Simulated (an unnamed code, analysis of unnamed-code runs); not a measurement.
# The vacancy V_F (F centre) in LiF (Fm-3m) at charge 0

How does the lattice of LiF (Fm-3m) respond to V_F (F centre) at charge 0, and which states lie at the filling edge? The model is a cell of 64 host atoms with 1 F taken out.

Program: the unnamed code. Level of theory: plane-wave PAW DFT, r2SCAN; relaxation and single points of a defect supercell. Results are calculated unless marked as measured.

### Step 1. The starting structure

The cell holds 63 atoms: 32 Li and 31 F. Cell: a = 7.979 Å, b = 7.979 Å, c = 7.979 Å, α = 90.0°, β = 90.0°, γ = 90.0°. It derives from LiF (space group Fm-3m). Nearest the centre at fractional (0.250, 0.500, 0.500): Li28 at 1.99 Å, Li27 at 1.99 Å, Li25 at 1.99 Å, Li19 at 1.99 Å, Li12 at 1.99 Å, Li56 at 1.99 Å, F31 at 2.82 Å, F29 at 2.82 Å.

Known beforehand: the electronic dielectric constant, 2.09, and the static one, 9.00, computed on the host (DFPT, PBEsol, on the r2SCAN cell), and a cell off the functional's own equilibrium shifts the ionic part.

The cell's shortest repeat is 8.0 Å.

The total moment is held at 1 μB.

### Step 2. Relaxation, r2SCAN

Random displacements of about 0.05 Å break the site symmetry at the start, so that the relaxation can reach a distorted minimum if there is one. Forces are taken at the zone centre alone. The electron count is odd, so at least one spin is unpaired; this run locks the moment at 1 μB.

q0_M1.relax_smeared/input.yaml

```yaml
crystal:
  lattice:
    - [7.97926893, 0.0, 0.0]
    - [0.0, 7.97926893, 0.0]
    - [0.0, 0.0, 7.97926893]
  atoms:
    - { symbol: Li, position: [0.0, 0.0, 0.0] }
    - { symbol: Li, position: [0.0, 0.25, 0.25] }
    - { symbol: Li, position: [0.25, 0.0, 0.25] }
    - { symbol: Li, position: [0.25, 0.25, 0.0] }
    - { symbol: F, position: [0.0, 0.0, 0.25] }
    - { symbol: F, position: [0.0, 0.25, 0.0] }
    - { symbol: F, position: [0.25, 0.0, 0.0] }
    - { symbol: F, position: [0.25, 0.25, 0.25] }
    - { symbol: Li, position: [0.0, 0.0, 0.5] }
    - { symbol: Li, position: [0.0, 0.25, 0.75] }
    - { symbol: Li, position: [0.25, 0.0, 0.75] }
    - { symbol: Li, position: [0.25, 0.25, 0.5] }
    - { symbol: F, position: [0.0, 0.0, 0.75] }
    - { symbol: F, position: [0.0, 0.25, 0.5] }
    - { symbol: F, position: [0.25, 0.0, 0.5] }
    - { symbol: F, position: [0.25, 0.25, 0.75] }
    - { symbol: Li, position: [0.0, 0.5, 0.0] }
    - { symbol: Li, position: [0.0, 0.75, 0.25] }
    - { symbol: Li, position: [0.25, 0.5, 0.25] }
    - { symbol: Li, position: [0.25, 0.75, 0.0] }
    - { symbol: F, position: [0.0, 0.5, 0.25] }
    - { symbol: F, position: [0.0, 0.75, 0.0] }
    - { symbol: F, position: [0.25, 0.5, 0.0] }
    - { symbol: F, position: [0.25, 0.75, 0.25] }
    - { symbol: Li, position: [0.0, 0.5, 0.5] }
    - { symbol: Li, position: [0.0, 0.75, 0.75] }
    - { symbol: Li, position: [0.25, 0.5, 0.75] }
    - { symbol: Li, position: [0.25, 0.75, 0.5] }
    - { symbol: F, position: [0.0, 0.5, 0.75] }
    - { symbol: F, position: [0.0, 0.75, 0.5] }
    - { symbol: F, position: [0.25, 0.75, 0.75] }
    - { symbol: Li, position: [0.5, 0.0, 0.0] }
    - { symbol: Li, position: [0.5, 0.25, 0.25] }
    - { symbol: Li, position: [0.75, 0.0, 0.25] }
    - { symbol: Li, position: [0.75, 0.25, 0.0] }
    - { symbol: F, position: [0.5, 0.0, 0.25] }
    - { symbol: F, position: [0.5, 0.25, 0.0] }
    - { symbol: F, position: [0.75, 0.0, 0.0] }
    - { symbol: F, position: [0.75, 0.25, 0.25] }
    - { symbol: Li, position: [0.5, 0.0, 0.5] }
    - { symbol: Li, position: [0.5, 0.25, 0.75] }
    - { symbol: Li, position: [0.75, 0.0, 0.75] }
    - { symbol: Li, position: [0.75, 0.25, 0.5] }
    - { symbol: F, position: [0.5, 0.0, 0.75] }
    - { symbol: F, position: [0.5, 0.25, 0.5] }
    - { symbol: F, position: [0.75, 0.0, 0.5] }
    - { symbol: F, position: [0.75, 0.25, 0.75] }
    - { symbol: Li, position: [0.5, 0.5, 0.0] }
    - { symbol: Li, position: [0.5, 0.75, 0.25] }
    - { symbol: Li, position: [0.75, 0.5, 0.25] }
    - { symbol: Li, position: [0.75, 0.75, 0.0] }
    - { symbol: F, position: [0.5, 0.5, 0.25] }
    - { symbol: F, position: [0.5, 0.75, 0.0] }
    - { symbol: F, position: [0.75, 0.5, 0.0] }
    - { symbol: F, position: [0.75, 0.75, 0.25] }
    - { symbol: Li, position: [0.5, 0.5, 0.5] }
    - { symbol: Li, position: [0.5, 0.75, 0.75] }
    - { symbol: Li, position: [0.75, 0.5, 0.75] }
    - { symbol: Li, position: [0.75, 0.75, 0.5] }
    - { symbol: F, position: [0.5, 0.5, 0.75] }
    - { symbol: F, position: [0.5, 0.75, 0.5] }
    - { symbol: F, position: [0.75, 0.5, 0.5] }
    - { symbol: F, position: [0.75, 0.75, 0.75] }
  host:
    repeats: [2, 2, 2]
    atoms:
      - { symbol: Li, position: [0.0, 0.0, 0.0] }
      - { symbol: Li, position: [0.0, 0.5, 0.5] }
      # ... 6 more atoms of the perfect host
basis:
  ecutwfc: 500
  xc_grid: 2
hamiltonian:
  xc: r2scan
kpoints:
  mp_grid: { grid: [1, 1, 1] }
magnetization:
  spin_polarized: true
  initial_magnetization: 1
  spin_locking: { lock_magnetization: hard }
scf:
  occupations: { method: fermi_dirac, width: 0.01 }
  max_iter: 60
output:
  forces: true
  charged_corrections:
    epsilon: 2.09
    static_epsilon: 9.0
    defect_position: [0.25, 0.5, 0.5]
relax:
  f_tol: 0.01
  max_steps: 80
  random_displacement: { amplitude: 0.05, seed: 201 }
checkpoint:
  write: "../q0_M1.relax_smeared.run"
  compress: false
  write_wavefunctions: true
  write_every: 100000
```

Launch:

```console
> dft run input.yaml --threads 4 --pin off --max-ram 14131MiB --backend cpu --events-out ev --progress --plain --runs-dir out
```

Numbers of over 12 decimals in the logs are rounded to 6 here.

What it wrote:

```text
[... repeated set-up lines and file paths are left out, and long positions are rounded to six places ...]
Warning: This run holds its total moment fixed (magnetization.spin_locking.lock_magnetization: hard) and mixes its density by anderson or broyden (scf.mixing.algorithm, typed or taken by auto). [...]
Engine: dft, aarch64-unknown-linux-gnu
Pseudopotentials: kind: paw
Pseudopotential: Li, paw, valence charge 3, recommended cutoff 500 eV (meta_gga), Li.paw
Pseudopotential: F, paw, valence charge 7, recommended cutoff 500 eV (meta_gga), F.paw
Functional definition: r2SCAN
  parameter k0 = 0.174
  parameter k1 = 0.065
  parameter a1 = 4.9479
  exchange = r2scan_x(k0 = k0, k1 = k1, a1 = a1)
  correlation = r2scan_c
Crystal: 63 atoms, lattice volume = 508.030 Å³
Basis set: ecut = 500 eV, 12965 PW (Γ), exchange–correlation on 120×120×120 points (8 copies of the dense FFT grid, shifted against one another)
Bands: 220, of which v1, the nominal top of the filled ones, is band 157 counted from 1 (156 counted from 0)
Symmetry: 1 space group operations
k-points: 1
Non-local potential: Li, projectors of the file, l = 0: 3, l = 1: 2, l = 2: 1
Non-local potential: F, projectors of the file, l = 0: 2, l = 1: 2, l = 2: 1
PAW form: soft (Blöchl's): semilocal exchange-correlation on the pseudo side does not see the compensation charge
PAW frozen core: F, regenerated for the run's functional (the file was generated under x = pbe(κ = 0.804, μ = 0.219515), c = pbe(β = 0.066725))
PAW one-centre angular grid: Li, 302 points (default); XC on 327 of its mesh's 2665 points in the sphere
PAW one-centre angular grid: F, 302 points (default); XC on 160 Gauss nodes
Initial density: superposition of atomic densities (chi_scale 0.1, normalization cell, long waves kept (reshape's long-wave potential 0.35 eV rms))
Starting moments: Σ|m| = 1 μB on 63 of 63 sites
Initial wavefunctions: pseudopotential atomic-orbital guess
Functional: x = r2scan, c = r2scan; τ floored in thin density (d = 2e-4 eV/Å³)
iter 1 solved again at ethr=3.06e-3 eV; its pass at ethr=3.10e-3 eV (dr2=9.57e0 eV) is discarded
SCF iter   1: F=—  HF=-31763.116167 eV  |F-HF|=—  |Δ(HF+E_count)|=         —  Δρ=3.11e-2 (↑2.85e-2 ↓3.11e-2)  dr2=9.58e0  dr2_τ=1.93e-1  dr2_m=1.02e-1  M=1.000 μB ∫|m|=1.031 μB  β_m=1.20  ethr=3.06e-3  ⟨swp⟩=11.0  Hψ=3002  notcnv=0
preconditioner: auto → Resta (q_TF=auto, 2.517 Å⁻¹)  ε∞=2.9  [insulator: Δε(μ)=4.345 eV  Ē_g=16.271 eV  σ=0.010 eV  W_gap=1.00  n_scr=146 (ndim 8)  ℏωp=22.5 eV  f_vac=0.000  D(μ)=0.00/eV (n_scr^D=0)  ε∞_Penn≈2.9]
spin=Collinear: Resta preconditioning applied to the charge; magnetization (m = ρ↑ − ρ↓) channel mixes plain (no charge-response kernel on spin).
SCF iter   2: F=—  HF=-31769.362237 eV  |F-HF|=—  |Δ(HF+E_count)|=    6.25e0  Δρ=2.16e-2 (↑2.16e-2 ↓2.09e-2)  dr2=5.25e0  dr2_τ=2.38e-1  dr2_m=2.02e-3  M=1.000 μB ∫|m|=1.048 μB  β_m=1.20  ethr=3.06e-3  ⟨swp⟩=3.0  Hψ=529  notcnv=0  defer=114  κ⁻¹=1.0e0(r=1)
SCF iter   3: F=—  HF=-31771.441005 eV  |F-HF|=—  |Δ(HF+E_count)|=    2.08e0  Δρ=9.31e-3 (↑8.26e-3 ↓9.31e-3)  dr2=1.09e0  dr2_τ=3.00e-2  dr2_m=6.27e-3  M=1.000 μB ∫|m|=1.019 μB  β_m=1.20  ethr=1.68e-3  ⟨swp⟩=2.5  Hψ=557  notcnv=0  defer=114  κ⁻¹=2.2e-1(r=2)
SCF iter   4: F=—  HF=-31771.619591 eV  |F-HF|=—  |Δ(HF+E_count)|=   1.79e-1  Δρ=2.37e-3 (↑2.22e-3 ↓2.37e-3)  dr2=8.22e-2  dr2_τ=4.85e-3  dr2_m=1.01e-3  M=1.000 μB ∫|m|=1.023 μB  β_m=1.20  ethr=3.49e-4  ⟨swp⟩=4.5  Hψ=744  notcnv=0  defer=110  κ⁻¹=3.1e-2(r=3)
SCF iter   5: F=—  HF=-31771.663070 eV  |F-HF|=—  |Δ(HF+E_count)|=   4.35e-2  Δρ=1.48e-3 (↑1.48e-3 ↓1.39e-3)  dr2=1.91e-2  dr2_τ=3.81e-4  dr2_m=2.30e-4  M=1.000 μB ∫|m|=1.019 μB  β_m=1.20  ethr=2.62e-5  ⟨swp⟩=3.0  Hψ=678  notcnv=0  defer=110  κ⁻¹=5.2e-3(r=4)
SCF iter   6: F=—  HF=-31771.679340 eV  |F-HF|=—  |Δ(HF+E_count)|=   1.63e-2  Δρ=9.39e-4 (↑9.22e-4 ↓9.39e-4)  dr2=7.36e-3  dr2_τ=1.52e-4  dr2_m=1.25e-5  M=1.000 μB ∫|m|=1.020 μB  β_m=1.20  ethr=6.10e-6  ⟨swp⟩=3.0  Hψ=522  notcnv=0  defer=110  κ⁻¹=5.6e-4(r=5)
SCF iter   7: F=—  HF=-31771.686972 eV  |F-HF|=—  |Δ(HF+E_count)|=   7.63e-3  Δρ=1.93e-4 (↑1.90e-4 ↓1.93e-4)  dr2=5.45e-4  dr2_τ=1.21e-5  dr2_m=1.59e-5  M=1.000 μB ∫|m|=1.020 μB  β_m=1.20  ethr=2.35e-6  ⟨swp⟩=3.0  Hψ=664  notcnv=0  defer=110  κ⁻¹=1.5e-4(r=6)
SCF iter   8: F=—  HF=-31771.686799 eV  |F-HF|=—  |Δ(HF+E_count)|=   1.73e-4  Δρ=9.81e-5 (↑9.81e-5 ↓9.48e-5)  dr2=9.11e-5  dr2_τ=2.61e-6  dr2_m=5.51e-7  M=1.000 μB ∫|m|=1.020 μB  β_m=1.20  ethr=1.74e-7  ⟨swp⟩=2.0  Hψ=632  notcnv=0  defer=110  κ⁻¹=1.8e-5(r=7)
SCF iter   9: F=—  HF=-31771.686838 eV  |F-HF|=—  |Δ(HF+E_count)|=   3.92e-5  Δρ=6.03e-5 (↑5.93e-5 ↓6.03e-5)  dr2=3.61e-5  dr2_τ=8.80e-7  dr2_m=1.69e-7  M=1.000 μB ∫|m|=1.020 μB  β_m=1.20  ethr=2.91e-8  ⟨swp⟩=2.0  Hψ=638  notcnv=0  defer=110  κ⁻¹=3.4e-6(r=8)
SCF iter  10: F=—  HF=-31771.686863 eV  |F-HF|=—  |Δ(HF+E_count)|=   2.49e-5  Δρ=1.16e-5 (↑1.14e-5 ↓1.16e-5)  dr2=2.01e-6  dr2_τ=5.71e-8  dr2_m=1.34e-8  M=1.000 μB ∫|m|=1.020 μB  β_m=1.20  ethr=7.99e-10  ⟨swp⟩=1.5  Hψ=1093  notcnv=0  κ⁻¹=3.5e-7(r=8)
SCF iter  11: F=—  HF=-31771.686862 eV  |F-HF|=—  |Δ(HF+E_count)|=   6.74e-7  Δρ=6.74e-6 (↑6.74e-6 ↓6.49e-6)  dr2=5.32e-7  dr2_τ=2.18e-8  dr2_m=3.94e-9  M=1.000 μB ∫|m|=1.020 μB  β_m=1.20  ethr=6.42e-10  ⟨swp⟩=3.0  Hψ=1009  notcnv=0  κ⁻¹=3.1e-7(r=8)
SCF iter  12: F=-31771.686862 eV  HF=-31771.686862 eV  |F-HF|=3.34e-8  |Δ(HF+E_count)|=   4.77e-7  Δρ=3.89e-6 (↑3.76e-6 ↓3.89e-6)  dr2=1.61e-7  dr2_τ=6.42e-9  dr2_m=8.99e-10  M=1.000 μB ∫|m|=1.020 μB  ethr=1.70e-10  ⟨swp⟩=3.0  Hψ=950  notcnv=0
SCF 1 converged in 12 iterations: F = -31771.686862 eV  dr2 = 1.61e-7
  greatest PAW one-centre occupation: 0.999 electrons in one spin orbital (limit 2), on the Li atom at site 49 (counted from 0), in its partial waves of l = 0
relax step   1: F+E_penalty+E_count = -31771.68686165 eV  Δ(F+E_penalty+E_count) = +0.000e0 eV  max|allowed force component| = 4.620e-1 eV/Å  Δτ_max = 0.0000 Å  (12 SCF iters, dr2 threshold 2.50e-6 eV, accepted)
[... the SCF cycles and remarks between the steps are left out from here to the last step ...]
relax step   2: F+E_penalty+E_count = -31771.92753762 eV  Δ(F+E_penalty+E_count) = -2.407e-1 eV  max|allowed force component| = 2.896e-1 eV/Å  Δτ_max = 0.0385 Å  (8 SCF iters, dr2 threshold 1.33e-5 eV, accepted)
relax step   3: F+E_penalty+E_count = -31772.10531510 eV  Δ(F+E_penalty+E_count) = -1.778e-1 eV  max|allowed force component| = 1.383e-2 eV/Å  Δτ_max = 0.0613 Å  (8 SCF iters, dr2 threshold 5.24e-6 eV, accepted)
relax step   4: F+E_penalty+E_count = -31772.10531549 eV  Δ(F+E_penalty+E_count) = -3.920e-7 eV  max|allowed force component| = 1.408e-2 eV/Å  Δτ_max = 0.0000 Å  (4 SCF iters, accepted)
SCF iter   1: F=—  HF=-31772.105140 eV  |F-HF|=—  |Δ(HF+E_count)|=         —  Δρ=1.76e-4 (↑1.60e-4 ↓1.76e-4)  dr2=2.30e-4  dr2_τ=1.04e-3  dr2_m=9.11e-7  M=1.000 μB ∫|m|=1.020 μB  β_m=1.20  ethr=8.63e-7  ⟨swp⟩=5.0  Hψ=1136  notcnv=0  defer=110
SCF iter   2: F=—  HF=-31772.105670 eV  |F-HF|=—  |Δ(HF+E_count)|=   5.30e-4  Δρ=1.24e-4 (↑1.24e-4 ↓1.23e-4)  dr2=1.30e-4  dr2_τ=4.94e-6  dr2_m=3.50e-8  M=1.000 μB ∫|m|=1.020 μB  β_m=1.20  ethr=7.34e-8  ⟨swp⟩=2.0  Hψ=778  notcnv=0  defer=110  κ⁻¹=1.0e0(r=1)
SCF iter   3: F=—  HF=-31772.105750 eV  |F-HF|=—  |Δ(HF+E_count)|=   8.00e-5  Δρ=6.09e-5 (↑6.05e-5 ↓6.09e-5)  dr2=3.70e-5  dr2_τ=1.10e-6  dr2_m=2.47e-8  M=1.000 μB ∫|m|=1.020 μB  β_m=1.20  ethr=4.14e-8  ⟨swp⟩=1.5  Hψ=331  notcnv=0  defer=110  κ⁻¹=2.9e-2(r=2)
SCF iter   4: F=—  HF=-31772.105606 eV  |F-HF|=—  |Δ(HF+E_count)|=   1.44e-4  Δρ=1.44e-5 (↑1.44e-5 ↓1.40e-5)  dr2=1.61e-6  dr2_τ=4.28e-8  dr2_m=2.96e-9  M=1.000 μB ∫|m|=1.020 μB  β_m=1.20  ethr=1.18e-8  ⟨swp⟩=2.0  Hψ=492  notcnv=0  defer=110  κ⁻¹=4.2e-4(r=3)
SCF iter   5: F=—  HF=-31772.105606 eV  |F-HF|=—  |Δ(HF+E_count)|=   2.73e-7  Δρ=8.02e-6 (↑7.86e-6 ↓8.02e-6)  dr2=5.15e-7  dr2_τ=2.03e-8  dr2_m=1.24e-9  M=1.000 μB ∫|m|=1.020 μB  β_m=1.20  ethr=5.16e-10  ⟨swp⟩=1.5  Hψ=331  notcnv=0  defer=110  κ⁻¹=2.0e-4(r=4)
SCF iter   6: F=—  HF=-31772.105606 eV  |F-HF|=—  |Δ(HF+E_count)|=   2.34e-7  Δρ=2.59e-6 (↑2.59e-6 ↓2.58e-6)  dr2=6.78e-8  dr2_τ=3.61e-9  dr2_m=5.20e-10  M=1.000 μB ∫|m|=1.020 μB  β_m=1.20  ethr=3.19e-11  ⟨swp⟩=1.5  Hψ=1159  notcnv=0  κ⁻¹=2.8e-5(r=5)
SCF iter   7: F=-31772.105606 eV  HF=-31772.105606 eV  |F-HF|=8.17e-9  |Δ(HF+E_count)|=   4.76e-8  Δρ=1.32e-6 (↑1.24e-6 ↓1.32e-6)  dr2=1.48e-8  dr2_τ=7.19e-10  dr2_m=2.69e-10  M=1.000 μB ∫|m|=1.020 μB  ethr=2.17e-11  ⟨swp⟩=3.0  Hψ=792  notcnv=0
SCF 5 converged in 7 iterations: F = -31772.105606 eV  dr2 = 1.48e-8
relax step   5: F+E_penalty+E_count = -31772.10560610 eV  Δ(F+E_penalty+E_count) = -2.906e-4 eV  max|allowed force component| = 4.503e-3 eV/Å  Δτ_max = 0.0032 Å  (7 SCF iters, accepted)
NSCF: frozen V_eff on 1 k-points
the band table was solved once a step of the walk had ended and its energy, with any forces and stress, was formed, with the checks that follow a solve (1900 applications of the Hamiltonian). They found nothing against the state; [...]
iter 1 solved again at ethr=4.70e-12 eV; its pass at ethr=3.10e-3 eV (dr2=1.47e-8 eV) is discarded
SCF iter   1: F=—  HF=-31772.105606 eV  |F-HF|=—  |Δ(HF+E_count)|=         —  Δρ=1.32e-6 (↑1.24e-6 ↓1.32e-6)  dr2=1.47e-8  dr2_τ=7.16e-10  dr2_m=2.70e-10  M=1.000 μB ∫|m|=1.020 μB  β_m=1.20  ethr=4.70e-12  ⟨swp⟩=2.5  Hψ=1530  notcnv=0
SCF iter   2: F=-31772.105606 eV  HF=-31772.105606 eV  |F-HF|=4.55e-9  |Δ(HF+E_count)|=   4.77e-9  Δρ=9.34e-7 (↑9.34e-7 ↓9.26e-7)  dr2=8.62e-9  dr2_τ=3.62e-10  dr2_m=7.29e-12  M=1.000 μB ∫|m|=1.020 μB  ethr=4.70e-12  ⟨swp⟩=2.0  Hψ=761  notcnv=0
SCF 6 converged in 2 iterations: F = -31772.105606 eV  dr2 = 8.62e-9
NSCF: frozen V_eff on 1 k-points
the band table was solved once a step of the walk had ended and its energy, with any forces and stress, was formed, with the checks that follow a solve (1525 applications of the Hamiltonian). They found nothing against the state; [...]
SCF converged after 2 iterations
Stability not checked: this state was not tested for a lower state beside it, because the mixer in use, unlike msr1, does not test its closes by its own steps (another_mixer; see scf.mixing.algorithm and scf.lower_state_search)
Magnetization: 1.0000 μB (157.0000 up, 156.0000 down)
Absolute magnetization: 1.0206 μB (∫|ρ↑−ρ↓|, with the PAW one-centre terms)
Spin contamination: 0.0006 ħ² per cell (⟨S²⟩ above its minimum at these occupations)
Per-site moments (μB) at R_I (Å): [(4.9666675509056517e-5, 0.821959), (6.61613293380497e-5, 0.822231), (0.000283739, 0.819344), [... 60 left out ...]
Free energy (F): -31772.105606 eV
Harris-Foulkes:  -31772.105606 eV  (|F-HF|=4.55e-9)
Internal energy: -31772.105606 eV  (E = F + TS)
E sigma→0 (E₀):  -31772.105606 eV
Fermi energy:    7.725022 (↑ 8.878273, ↓ 4.579669) eV
--- Per-component energies (eV) ---
  E_band       = -4039.167586
  E_kinetic    = 7233.787572
  E_local      = -20374.958723  (includes V_loc(G=0)·N_el)
  E_nonlocal   = 1197.224313
  E_hartree    = 7212.547527
  E_xc         = -2836.903869
  E_vxc        = -4149.330660  (∫ρ·V_xc dr)
  E_paw        = -7000.194969  (= ΣΔE_a)
  E_vpaw       = -2671.618358  (= ΣTr[D̂ρ^β])
  E_aug_tail   = 0.035468  (compensation charges beyond the density's cutoff)
  E_vtau       = 300.597979  (kinetic-family band-sum trace: ∫τ·v_τ [+ j·A + Jᵃ·Aᵃ] dr)
  E_ewald      = -17202.669788
  E_core_change = -0.973137  (= ΣΔE_core)
  E_smearing   = -0.000000  (= −TS)
  E_closure    = 0.000000  (closes the sum)
  Σ components = -31772.105606   (vs F -31772.105606, Δ=0.00e0)
--- Forces (eV/Å), atoms counted from 1 ---
  atom   1  Li     0.00005310    -0.00048906     0.00023657
  atom   2  Li     0.00096480     0.00056147     0.00069825
  [... 9 atoms left out ...]
  atom  12  Li     0.00003910     0.00450546    -0.00023558
  [... 6 atoms left out ...]
  atom  19  Li     0.00031555     0.00005645     0.00449741
  [... 4 atoms left out ...]
  atom  24  F      0.00004679     0.00318803    -0.00321217
  atom  25  Li     0.00435753    -0.00025639    -0.00001343
  [... 1 atom left out ...]
  atom  27  Li     0.00002894    -0.00048829    -0.00431151
  atom  28  Li     0.00023688    -0.00444752     0.00001123
  atom  29  F     -0.00286095    -0.00006348     0.00271740
  [... 1 atom left out ...]
  atom  31  F     -0.00014848     0.00331550     0.00308658
  [... 24 atoms left out ...]
  atom  56  Li    -0.00444077    -0.00010925    -0.00019705
  [... 4 atoms left out ...]
  atom  61  F      0.00306264     0.00326557    -0.00010406
  [... 2 atoms left out ...]
  max |Σ_I F_I| component: 2.78e-4 eV/Å
--- Band table (eV) ---
  k-point 0 ↑: bands = ["-41.3912", "-41.3545", "-41.3545", "-41.3487", [... 212 left out ...] "19.5274", "19.5275", "19.5275", "19.5509"]
  k-point 0 ↓: bands = ["-41.3890", "-41.3529", "-41.3529", "-41.3477", [... 212 left out ...] "19.5287", "19.5287", "19.5287", "19.5541"]
--- Relaxed structure (5 steps of the walk, 5 accepted, 0 SCFs on fresh bases) ---
  F+E_penalty+E_count = -31772.10560610 eV   max|allowed force component| = 4.503e-3 eV/Å
  atoms:
    - { symbol: Li, position: [-0.000604, -0.000197, 3.179512872676676e-5] }
    - { symbol: Li, position: [-0.000167, 0.249980, 0.250234] }
    [... 9 atoms left out ...]
    - { symbol: Li, position: [0.249648, 0.244703, 0.500054] }
    [... 6 atoms left out ...]
    - { symbol: Li, position: [0.249631, 0.499769, 0.244957] }
    [... 4 atoms left out ...]
    - { symbol: F, position: [0.249659, 0.750800, 0.249035] }
    - { symbol: Li, position: [-0.005421, 0.499791, 0.500040] }
    [... 1 atom left out ...]
    - { symbol: Li, position: [0.249649, 0.499803, 0.755124] }
    - { symbol: Li, position: [0.249637, 0.754875, 0.500040] }
    - { symbol: F, position: [-0.001353, 0.499794, 0.751066] }
    [... 1 atom left out ...]
    - { symbol: F, position: [0.249669, 0.750802, 0.751054] }
    [... 24 atoms left out ...]
    - { symbol: Li, position: [0.504749, 0.499779, 0.500051] }
    [... 4 atoms left out ...]
    - { symbol: F, position: [0.500677, 0.750791, 0.500046] }
    [... 2 atoms left out ...]
```

Wall time 65 s (4 threads of Arm Neoverse V2, shared host); peak memory 1.3 GiB; 4.2 min of CPU time.

Relaxation path:

```
step  energy less that of the first step (eV)  largest force component (eV/Å)
   1                                   0.0000                          0.4620
   2                                  -0.2407                          0.2896
   3                                  -0.4185                          0.0138
   4                                  -0.4185                          0.0141
   5                                  -0.4187                          0.0045
```

The atoms that moved most (Å, from the sites as typed, ahead of the random displacement, the mean shift of all atoms taken out):

```
atom      dx      dy      dz  length
Li56   0.041   0.000   0.000   0.041
Li28   0.000   0.041   0.000   0.041
Li19   0.000   0.000  -0.041   0.041
Li12   0.000  -0.041   0.000   0.041
Li27   0.000   0.000   0.041   0.041
Li25  -0.041   0.000   0.000   0.041
 F60   0.008   0.000   0.008   0.012
 F29  -0.008   0.000   0.008   0.011
```

The largest force component ends at 0.0045 eV/Å, within the tolerance of 0.01 eV/Å. The energy fell by 0.42 eV, counted from the randomly displaced start.

Neighbours of the ideal centre at the end:

```
atom  distance (Å)
Li56         2.033
Li28         2.034
Li19         2.035
Li27         2.036
Li12         2.037
Li25         2.038
 F61         2.829
 F52         2.830
 F60         2.831
 F24         2.831
 F31         2.832
 F45         2.832
 F30         2.833
  F8         2.833
 F16         2.834
 F21         2.834
```

[end of part 1 of 2]

[Logs are printed without paths, hosts, clocks, repeated set-up lines and the standing remarks that a program may print on its own settings, such as how far it seeks lower states.]

[Hosts, paths, dates, database ids (printed as entryN), source tags and the programs' standing remarks are cut or masked in the printed files.]

[A defect's name tells the site on which it was built; relaxed atoms can leave that site.]

[For some hosts the program warned that the k-mesh of the response run may be too coarse for force constants and the static dielectric constant; such warnings are not shown here.]
